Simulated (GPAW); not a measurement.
LiBr (Fm-3m), treated twice.

```
Li Br
1.0
     0.00000    2.75065    2.75065
     2.75065    0.00000    2.75065
     2.75065    2.75065    0.00000
Li Br
1 1
Direct
  0.00000 0.00000 0.00000
  0.50000 0.50000 0.50000
```

The cell and positions come from the Crystallography Open Database and are kept as given unless a step says otherwise.

The first (GPAW, G0W0 on PBE, PAW, 6×6×6 mesh, 218 bands, screening to 175 eV, Godby-Needs plasmon pole) moved the gap on the mesh from 4.94 eV to 7.16 eV.

Question: What gap does the second give (GPAW, G0W0 with rALDA vertex on PBE, PAW, 6×6×6 mesh, 101 bands, screening to 105 eV, Godby-Needs plasmon pole)?

7.13 eV, that is −0.04 eV from the first. 

These stock PAW sets were not made for GW; the filled d or f shell of Br lies in the frozen core, which bears on start and correction.

In the G0W0 with rALDA vertex run levels were corrected at 1 k point alone, so a gap called «on the mesh» is the least over those, and an edge elsewhere would be missed.

Wall times in the study that this comes from, which may hold more runs than are used here (GPAW, PBE, LiBr, 2 atoms, k-mesh 6×6×6, cutoff 600 eV), all on 4 MPI ranks of Arm Neoverse N1, shared host:

| run | bands | screening cutoff | frequencies | wall time |
| --- | --- | --- | --- | --- |
| states at fixed density | 228 | – | – | 25 s |
| GW | 218 | 175 eV | plasmon pole | 17 min |
| GW | 101 | 105 eV | plasmon pole | 4 min |

Each time is that of one step. Some steps read the files of earlier runs, which need not all be listed here.

[Paths, hosts, dates, memory and timing lines, banners, echoed tables and standing remarks are left out of the program output.]

[Logs are printed without paths, hosts, clocks, repeated set-up lines and the standing remarks that a program may print on its own settings, such as how far it seeks lower states.]

[Runs of the session that timed out or met a known fault of the program may be left out.]

[Hosts, paths, dates, database ids (printed as entryN), source tags and the programs' standing remarks are cut or masked in the printed files.]
